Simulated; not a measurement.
# Si3N4 (I-43d): G0W0 under other settings

A base run on Si3N4 (I-43d), then changed inputs.

Program: an electronic-structure code. Level of theory: G0W0 on LDA, plane waves, PAW. Results are calculated unless marked as measured.

## Step 1: The structure

The structure is cubic, space group I-43d (No. 220). The conventional cell has a = 6.475 Å, b = 6.475 Å, c = 6.475 Å, α = 90.00°, β = 90.00°, γ = 90.00°. Nearest to Si lie 4 N at 1.75 Å. Nearest to N lie 3 Si at 1.75 Å. Farther neighbours and most contacts between anions are not listed.

Coordinates:

```xyz
14
Lattice="-3.2374 3.2374 3.2374 3.2374 -3.2374 3.2374 3.2374 3.2374 -3.2374" Properties=species:S:1:pos:R:3 pbc="T T T"
Si    2.4280    3.2374   -1.6187
Si   -1.6187    2.4280    3.2374
Si    0.8093    3.2374    1.6187
Si    1.6187    0.8093    3.2373
Si    3.2374   -1.6187    2.4280
Si    3.2374    1.6187    0.8093
N     1.8220    1.8220    1.8220
N     0.2033   -0.2033    3.0340
N     1.4154    4.6527   -1.4154
N     3.0340    0.2033   -0.2033
N    -1.4154    1.4154    4.6527
N     0.2033    0.2033    0.2033
N     4.6527   -1.4154    1.4154
N    -0.2033    3.0340    0.2033
```

The cell and positions come from the Crystallography Open Database and are kept as given unless a step says otherwise. This is not the form that Si3N4 usually takes at ambient conditions. The default PAW set here is soft_2. Its files were made with PBE.

## Step 2: The base run: 2×2×2 mesh, 289 empty bands, screening to 96 eV

Now the one-shot GW correction: screening in the RPA, then the self-energy of the levels asked for.

input.yaml reads:

```yaml
crystal:
  lattice:
    - [-3.23735, 3.23735, 3.23735]
    - [3.23735, -3.23735, 3.23735]
    - [3.23735, 3.23735, -3.23735]
  atoms:
    - { symbol: Si, position: [0.25, 0.125, 0.875] }
    - { symbol: Si, position: [0.875, 0.25, 0.125] }
    - { symbol: Si, position: [0.75, 0.375, 0.625] }
    - { symbol: Si, position: [0.625, 0.75, 0.375] }
    - { symbol: Si, position: [0.125, 0.875, 0.25] }
    - { symbol: Si, position: [0.375, 0.625, 0.75] }
    - { symbol: "N", position: [0.5628, 0.5628, 0.5628] }
    - { symbol: "N", position: [0.4372, 0.5, 0.0] }
    - { symbol: "N", position: [0.5, 0.0, 0.9372] }
    - { symbol: "N", position: [0.0, 0.4372, 0.5] }
    - { symbol: "N", position: [0.9372, 0.5, 0.0] }
    - { symbol: "N", position: [0.0628, 0.0628, 0.0628] }
    - { symbol: "N", position: [0.0, 0.9372, 0.5] }
    - { symbol: "N", position: [0.5, 0.0, 0.4372] }
kpoints:
  mp_grid: { grid: [2, 2, 2] }
hamiltonian:
  xc: lda
scf:
  occupations: { method: fixed }
gw:
  n_empty_bands: 289
  ecut_chi: 96
  qp_bands: [v4, c4]
  qp_kpoints: band_edges
  screening: { model: contour_deformation }
```

On the command line:

```sh
$ dft run input.yaml --threads 3 --pin off --max-ram 92160MiB --backend cuda --events-out ev --progress --plain --runs-dir out --devices 1 --max-vram 13GiB
```

Numbers of over 12 decimals in the logs are rounded to 6 here.

Output:

```text
GPUs: using 1 of 1 available (devices: 1).
Engine: dft, x86_64-unknown-linux-gnu
Pseudopotentials: kind: paw
Pseudopotential: Si, paw, valence charge 4, recommended cutoff 420 eV (normal), Si.paw
Pseudopotential: N, paw, valence charge 5, recommended cutoff 420 eV (normal), N.paw
Functional definition: SPW92
  exchange = slater_x
  correlation = pw_c
device memory: the entry about to start is reckoned to put 2.5 GiB on a device that reports 54.0 GiB free (of which the cap on the GPU budget leaves the run 13.0 GiB)
GPU FFT provider: cuFFT
GPU libraries: cuBLAS 13.8.2, cuFFT 12.4.0, cuSOLVER 12.3.4
Crystal: 14 atoms, lattice volume = 135.715 Å³
Basis set: ecut = 420 eV, 2659 PW (Γ)
Bands: 46, of which v1, the nominal top of the filled ones, is band 32 counted from 1 (31 counted from 0)
Symmetry: 24 space group operations
Space group: I-43d (ITA 220), of the structure as read, at distance tolerance 5.1e-5 Å
k-points: 3 of 8
Non-local potential: Si, projectors of the file, l = 0: 2, l = 1: 2, l = 2: 2
Non-local potential: N, projectors of the file, l = 0: 2, l = 1: 2, l = 2: 1
PAW form: soft (Blöchl's): semilocal exchange-correlation on the pseudo side does not see the compensation charge
PAW frozen core: Si, regenerated for the run's functional, and the local potential with it (the file was generated under x = pbe(κ = 0.804, μ = 0.219515), c = pbe(β = 0.066725))
PAW frozen core: N, regenerated for the run's functional, and the local potential with it (the file was generated under x = pbe(κ = 0.804, μ = 0.219515), c = pbe(β = 0.066725))
PAW one-centre angular grid: Si, 110 points (default); XC on 64 Gauss nodes
PAW one-centre angular grid: N, 110 points (default); XC on 64 Gauss nodes
Initial density: superposition of atomic densities (neutral atoms: chi_scale 0, normalization atom), corrected by the library's trained network
Initial wavefunctions: pseudopotential atomic-orbital guess
GPU buffer pool allocated for 64000 grid points (all kernels)
GPU transforms: local potential and band sums: pruned to the plane-wave sphere, on 40×40×40
Functional: x = slater, c = lda
SCF iter   1: F=—  HF=-6659.430919 eV  |F-HF|=—  |Δ(HF+E_count)|=         —  Δρ=1.03e-2  dr2=1.44e-1  ethr=1.77e-3  ⟨swp⟩=5.0  Hψ=570  notcnv=0  defer=28
preconditioner: auto → Resta (q_TF=auto, 2.407 Å⁻¹)  ε∞=4.4  [insulator: Δε(μ)=4.331 eV  Ē_g=13.857 eV  n_scr=42 (ndim 8)  ℏωp=25.5 eV  f_vac=0.000  ε∞_Penn≈4.4]
SCF iter   2: F=—  HF=-6659.389417 eV  |F-HF|=—  |Δ(HF+E_count)|=   4.15e-2  Δρ=3.61e-3  dr2=8.89e-3  ethr=2.25e-4  ⟨swp⟩=2.7  Hψ=245  notcnv=0  defer=32
SCF iter   3: F=—  HF=-6659.386672 eV  |F-HF|=—  |Δ(HF+E_count)|=   2.75e-3  Δρ=1.50e-3  dr2=1.53e-3  ethr=1.39e-5  ⟨swp⟩=2.0  Hψ=127  notcnv=0  defer=32
[...]
NSCF: frozen V_eff on 3 k-points
G₀W₀ screening: q 1/3
[... further progress lines ...]
device memory: the entry about to start is reckoned to put 0.7 GiB on a device that reports 54.0 GiB free (of which the cap on the GPU budget leaves the run 13.0 GiB)
NSCF: frozen V_eff on 1 k-points
SCF converged after 6 iterations
Free energy (F): -6659.386125 eV
Harris-Foulkes:  -6659.386125 eV  (|F-HF|=1.43e-9)
Internal energy: -6659.386125 eV  (E = F + TS)
E sigma→0 (E₀):  -6659.386125 eV
Fermi energy:    9.051965 eV
--- Per-component energies (eV) ---
  E_band       = 123.909611
  E_kinetic    = 1343.951559
  E_local      = -1761.607081  (includes V_loc(G=0)·N_el)
  E_nonlocal   = 525.523931
  E_hartree    = 553.958652
  E_xc         = -816.971733
  E_vxc        = -907.640639  (∫ρ·V_xc dr)
  E_paw        = -3867.086017  (= ΣΔE_a)
  E_vpaw       = -184.237831  (= ΣTr[D̂ρ^β])
  E_aug_tail   = 0.000800  (compensation charges beyond the density's cutoff)
  E_ewald      = -2638.302572
  E_core_change = 1.146337  (= ΣΔE_core)
  E_smearing   = -0.000000  (= −TS)
  E_closure    = -0.000000  (closes the sum)
  Σ components = -6659.386125   (vs F -6659.386125, Δ=0.00e0)
--- Band table (eV) ---
  k-point 0: bands = [... 28 lower, 8.9026, 8.9026, 8.9026, 9.0035, 13.5134, 13.5134, 13.6174, 13.6174, ... 10 higher]
  k-point 1: bands = [... 28 lower, 7.7677, 7.7677, 9.0520, 9.0520, 13.8625, 13.8625, 14.8996, 14.8996, ... 10 higher]
  k-point 2: bands = [... 28 lower, 7.1315, 7.1315, 7.8467, 7.8467, 14.2977, 14.2977, 14.2977, 14.2977, ... 10 higher]
--- G₀W₀: contour deformation, 5 samples at zero and on the imaginary axis and 1 off it, 8 q-points, 289 empty bands' worth ---
  eigenvalues of the whole cell's RPA ε∞ on this k-mesh (on a slab, of 1 + 4πα/V) = 4.7357, 4.7357, 4.7357; static W/v taken at q = 0 is 0.211161
  bands read: the sum over 321 bands ends inside a degenerate multiplet in 3 slots, whose members it reads at an even weight; the widest, k=2: bands 321 to 326 (counted from 1) at 1/6 each
  gw.qp_kpoints: band_edges: 3 of 3 stored k-points solved, in 1 pass; an edge of the gap read off the rows below is read off those points alone
    ik  band        ε_KS         Σx   Σc(E_QP)       V_xc       Z   E_QP_lin       E_QP  E_QP is
     0    29      8.9026   -21.7386     3.5133   -17.7847  0.7870     8.4605     8.4621  root
     0    30      8.9026   -21.7386     3.5133   -17.7847  0.7870     8.4605     8.4621  root
     0    31      8.9026   -21.7386     3.5133   -17.7847  0.7870     8.4605     8.4621  root
     0    32      9.0035   -21.8525     3.6245   -17.7631  0.7864     8.5367     8.5385  root
     0    33     13.5134    -6.8379    -4.4455   -12.3712  0.8285    14.6098    14.6013  root
     0    34     13.5134    -6.8379    -4.4455   -12.3712  0.8285    14.6098    14.6013  root
     0    35     13.6174    -8.7281    -4.4713   -14.3833  0.8202    14.8116    14.8013  root
     0    36     13.6174    -8.7281    -4.4713   -14.3833  0.8202    14.8116    14.8013  root
[...]
2    33     14.2977    -6.7803    -4.6710   -12.5575  0.8244    15.4136    15.4040  root
     2    34     14.2977    -6.7803    -4.6710   -12.5575  0.8244    15.4136    15.4040  root
     2    35     14.2977    -6.7803    -4.6710   -12.5575  0.8244    15.4136    15.4040  root
     2    36     14.2977    -6.7803    -4.6710   -12.5575  0.8244    15.4136    15.4040  root
```

The job ended after 9.3 s (1 × NVIDIA H100 80GB HBM3 (shared by 6 runs) with 3 threads of AMD EPYC 7R13 (Zen 3), shared host; peak memory 1.1 GiB; 9.5 s of CPU time).

Numbers from this step:

| Property | Result |
| --- | --- |
| bands summed | 321 |
| RPA ε∞ on this mesh (eigenvalues) | 4.736, 4.736, 4.736 |
| plane waves in the screening matrix | 321 |
| q-points in the mesh | 8 |
| G0W0 gap on the mesh | 5.980 eV |
| k of the valence top | 0, 0, -0.5 |
| k of the conduction bottom | 0, 0, 0 |
| starting gap on the mesh | 4.461 eV |
| Z at the valence top | 0.7869 |
| Z at the conduction bottom | 0.8285 |
| least direct G0W0 gap on the computed points | 6.063 eV |

The gap on the mesh goes from 4.46 eV to 5.98 eV, a correction of +1.52 eV. Between the two edge states, bare exchange in place of the xc potential would open the gap by 9.52 eV, and correlation takes back 8.00 eV.

## Step 3: Variant: guard bands

input.yaml: that of step 2 with these lines changed.

```diff
@@ -27,4 +27,4 @@
 gw:
-  n_empty_bands: 289
-  ecut_chi: 96
+  n_empty_bands: 220
+  ecut_chi: 80
   qp_bands: [v4, c4]
@@ -32 +32,2 @@
   screening: { model: contour_deformation }
+  n_guard_bands: 12
```

Output:

```text
GPUs: using 1 of 1 available (devices: 1).
[...]
GPU FFT provider: cuFFT
GPU libraries: cuBLAS 13.8.2, cuFFT 12.4.0, cuSOLVER 12.3.4
Crystal: 14 atoms, lattice volume = 135.715 Å³
Basis set: ecut = 420 eV, 2659 PW (Γ)
Bands: 46, of which v1, the nominal top of the filled ones, is band 32 counted from 1 (31 counted from 0)
[... 1 set-up line as in the run before ...]
[...]
k-points: 3 of 8
[...]
GPU buffer pool allocated for 64000 grid points (all kernels)
[...]
SCF iter   1: F=—  HF=-6659.430919 eV  |F-HF|=—  |Δ(HF+E_count)|=         —  Δρ=1.03e-2  dr2=1.44e-1  ethr=1.77e-3  ⟨swp⟩=5.0  Hψ=570  notcnv=0  defer=28
[...]
SCF iter   6: F=-6659.386125 eV  HF=-6659.386125 eV  |F-HF|=1.43e-9  |Δ(HF+E_count)|=   3.76e-9  Δρ=3.26e-6  dr2=1.26e-8  ethr=1.56e-10  ⟨swp⟩=11.0  Hψ=579  notcnv=0
SCF 1 converged in 6 iterations: F = -6659.386125 eV  dr2 = 1.26e-8
[...]
NSCF: frozen V_eff on 3 k-points
[...]
G₀W₀ screening: q 1/3
[... further progress lines ...]
[...]
SCF converged after 6 iterations
Free energy (F): -6659.386125 eV
[...]
Internal energy: -6659.386125 eV  (E = F + TS)
E sigma→0 (E₀):  -6659.386125 eV
Fermi energy:    9.051965 eV
[...]
--- Band table (eV) ---
  k-point 0: bands = [... 28 lower, 8.9026, 8.9026, 8.9026, 9.0035, 13.5134, 13.5134, 13.6174, 13.6174, ... 10 higher]
  k-point 1: bands = [... 28 lower, 7.7677, 7.7677, 9.0520, 9.0520, 13.8625, 13.8625, 14.8996, 14.8996, ... 10 higher]
  k-point 2: bands = [... 28 lower, 7.1315, 7.1315, 7.8467, 7.8467, 14.2977, 14.2977, 14.2977, 14.2977, ... 10 higher]
[...]
0    29      8.9026   -21.7386     3.6566   -17.7847  0.7889     8.6047     8.6054  root
     0    30      8.9026   -21.7386     3.6566   -17.7847  0.7889     8.6047     8.6054  root
     0    31      8.9026   -21.7386     3.6566   -17.7847  0.7889     8.6047     8.6054  root
     0    32      9.0035   -21.8525     3.7671   -17.7631  0.7884     8.6803     8.6811  root
     0    33     13.5134    -6.8379    -4.3666   -12.3712  0.8290    14.6900    14.6801  root
     0    34     13.5134    -6.8379    -4.3666   -12.3712  0.8290    14.6900    14.6801  root
     0    35     13.6174    -8.7281    -4.3890   -14.3833  0.8215    14.8955    14.8836  root
     0    36     13.6174    -8.7281    -4.3890   -14.3833  0.8215    14.8955    14.8836  root
[...]
2    33     14.2977    -6.7803    -4.5986   -12.5575  0.8250    15.4874    15.4763  root
     2    34     14.2977    -6.7803    -4.5986   -12.5575  0.8250    15.4874    15.4763  root
     2    35     14.2977    -6.7803    -4.5986   -12.5575  0.8250    15.4874    15.4763  root
     2    36     14.2977    -6.7803    -4.5986   -12.5575  0.8250    15.4874    15.4763  root
```

Wall time 8.5 s (1 × NVIDIA H100 80GB HBM3 (shared by 6 runs) with 3 threads); peak memory 1.1 GiB; 5 s of CPU time.

The G0W0 gap on the mesh is 5.914 eV.

Against the base:

| setting | base | variant |
| --- | --- | --- |
| empty bands | 289 | 220 |
| screening cutoff (eV) | 96 | 80 |
| n guard bands | - | 12 |

| quantity | variant | base |
| --- | --- | --- |
| starting gap on the mesh | 4.461 | 4.461 |
| G0W0 gap on the mesh | 5.914 | 5.980 |
| least direct G0W0 gap on the computed points | 5.999 | 6.063 |
| Z at the valence top | 0.789 | 0.787 |
| Z at the conduction bottom | 0.829 | 0.829 |

## Step 4: Variant: larger pair-density box

input.yaml: that of step 3 with these lines changed.

```diff
@@ -27,4 +27,4 @@
 gw:
-  n_empty_bands: 220
-  ecut_chi: 80
+  n_empty_bands: 308
+  ecut_chi: 100
   qp_bands: [v4, c4]
@@ -32,2 +32,2 @@
   screening: { model: contour_deformation }
-  n_guard_bands: 12
+  ecutfock_ratio: 2
```

Output:

```text
GPUs: using 1 of 1 available (devices: 1).
[...]
GPU FFT provider: cuFFT
GPU libraries: cuBLAS 13.8.2, cuFFT 12.4.0, cuSOLVER 12.3.4
Crystal: 14 atoms, lattice volume = 135.715 Å³
Basis set: ecut = 420 eV, 2659 PW (Γ)
Bands: 46, of which v1, the nominal top of the filled ones, is band 32 counted from 1 (31 counted from 0)
[... 1 set-up line as in the run before ...]
[...]
k-points: 3 of 8
[...]
GPU buffer pool allocated for 64000 grid points (all kernels)
[...]
SCF iter   1: F=—  HF=-6659.430919 eV  |F-HF|=—  |Δ(HF+E_count)|=         —  Δρ=1.03e-2  dr2=1.44e-1  ethr=1.77e-3  ⟨swp⟩=5.0  Hψ=570  notcnv=0  defer=28
[...]
SCF iter   6: F=-6659.386125 eV  HF=-6659.386125 eV  |F-HF|=1.43e-9  |Δ(HF+E_count)|=   3.76e-9  Δρ=3.26e-6  dr2=1.26e-8  ethr=1.56e-10  ⟨swp⟩=11.0  Hψ=579  notcnv=0
SCF 1 converged in 6 iterations: F = -6659.386125 eV  dr2 = 1.26e-8
[...]
G₀W₀ screening: q 1/3
[... further progress lines ...]
[...]
SCF converged after 6 iterations
Free energy (F): -6659.386125 eV
[...]
Internal energy: -6659.386125 eV  (E = F + TS)
E sigma→0 (E₀):  -6659.386125 eV
Fermi energy:    9.051965 eV
[...]
--- Band table (eV) ---
  k-point 0: bands = [... 28 lower, 8.9026, 8.9026, 8.9026, 9.0035, 13.5134, 13.5134, 13.6174, 13.6174, ... 10 higher]
  k-point 1: bands = [... 28 lower, 7.7677, 7.7677, 9.0520, 9.0520, 13.8625, 13.8625, 14.8996, 14.8996, ... 10 higher]
  k-point 2: bands = [... 28 lower, 7.1315, 7.1315, 7.8467, 7.8467, 14.2977, 14.2977, 14.2977, 14.2977, ... 10 higher]
[...]
0    29      8.9026   -21.7386     3.4826   -17.7847  0.7865     8.4295     8.4314  root
     0    30      8.9026   -21.7386     3.4826   -17.7847  0.7865     8.4295     8.4314  root
     0    31      8.9026   -21.7386     3.4826   -17.7847  0.7865     8.4295     8.4314  root
     0    32      9.0035   -21.8525     3.5961   -17.7631  0.7859     8.5080     8.5101  root
     0    33     13.5134    -6.8379    -4.4633   -12.3712  0.8284    14.5917    14.5835  root
     0    34     13.5134    -6.8379    -4.4633   -12.3712  0.8284    14.5917    14.5835  root
     0    35     13.6174    -8.7281    -4.4900   -14.3833  0.8200    14.7925    14.7825  root
     0    36     13.6174    -8.7281    -4.4900   -14.3833  0.8200    14.7925    14.7825  root
[...]
2    33     14.2977    -6.7803    -4.6874   -12.5575  0.8243    15.3969    15.3876  root
     2    34     14.2977    -6.7803    -4.6874   -12.5575  0.8243    15.3969    15.3876  root
     2    35     14.2977    -6.7803    -4.6874   -12.5575  0.8243    15.3969    15.3876  root
     2    36     14.2977    -6.7803    -4.6874   -12.5575  0.8243    15.3969    15.3876  root
```

The job ended after 14 s (1 × NVIDIA H100 80GB HBM3 (shared by 6 runs) with 3 threads; peak memory 1.1 GiB).

The G0W0 gap on the mesh is 5.993 eV.

Against the base:

| setting | base | variant |
| --- | --- | --- |
| empty bands | 289 | 308 |
| screening cutoff (eV) | 96 | 100 |
| ecutfock ratio | - | 2 |

| quantity | variant | base |
| --- | --- | --- |
| starting gap on the mesh | 4.461 | 4.461 |
| G0W0 gap on the mesh | 5.993 | 5.980 |
| least direct G0W0 gap on the computed points | 6.073 | 6.063 |
| Z at the valence top | 0.786 | 0.787 |
| Z at the conduction bottom | 0.828 | 0.829 |

## Step 5: What came out

```json
{
  "base": "5.98 eV, 9.3 s",
  "guard bands": "5.91 eV, 8.5 s",
  "larger pair-density box": "5.99 eV, 14 s"
}
```

In words: Guard bands: the gap moves by −0.07 eV. The variant differs from the base in empty bands, screening cutoff and n guard bands together, so the change can't be laid to one of them. Larger pair-density box: the gap moves by +0.01 eV. The variant differs from the base in empty bands, screening cutoff and ecutfock ratio together, so the change can't be laid to one of them. All runs here use a coarse mesh and modest cutoffs; they test settings and are not final values. The 2×2×2 mesh is coarse for this cell (its supercell is 11 Å along the shortest edge). The RPA ε∞ on it, from the LDA start, is 4.74; such meshes misread the long-range screening, most where the gap is narrow.

[Paths, hosts, dates, memory and timing lines, banners, echoed tables and standing remarks are left out of the program output.]

[Logs are printed without paths, hosts, clocks, repeated set-up lines and the standing remarks that a program may print on its own settings, such as how far it seeks lower states.]

[Runs of the session that timed out or met a known fault of the program may be left out.]

[Cells called generated may have been cut or substituted from an entry of the Crystallography Open Database or the Materials Project.]

[Hosts, paths, dates, database ids (printed as entryN), source tags and the programs' standing remarks are cut or masked in the printed files.]
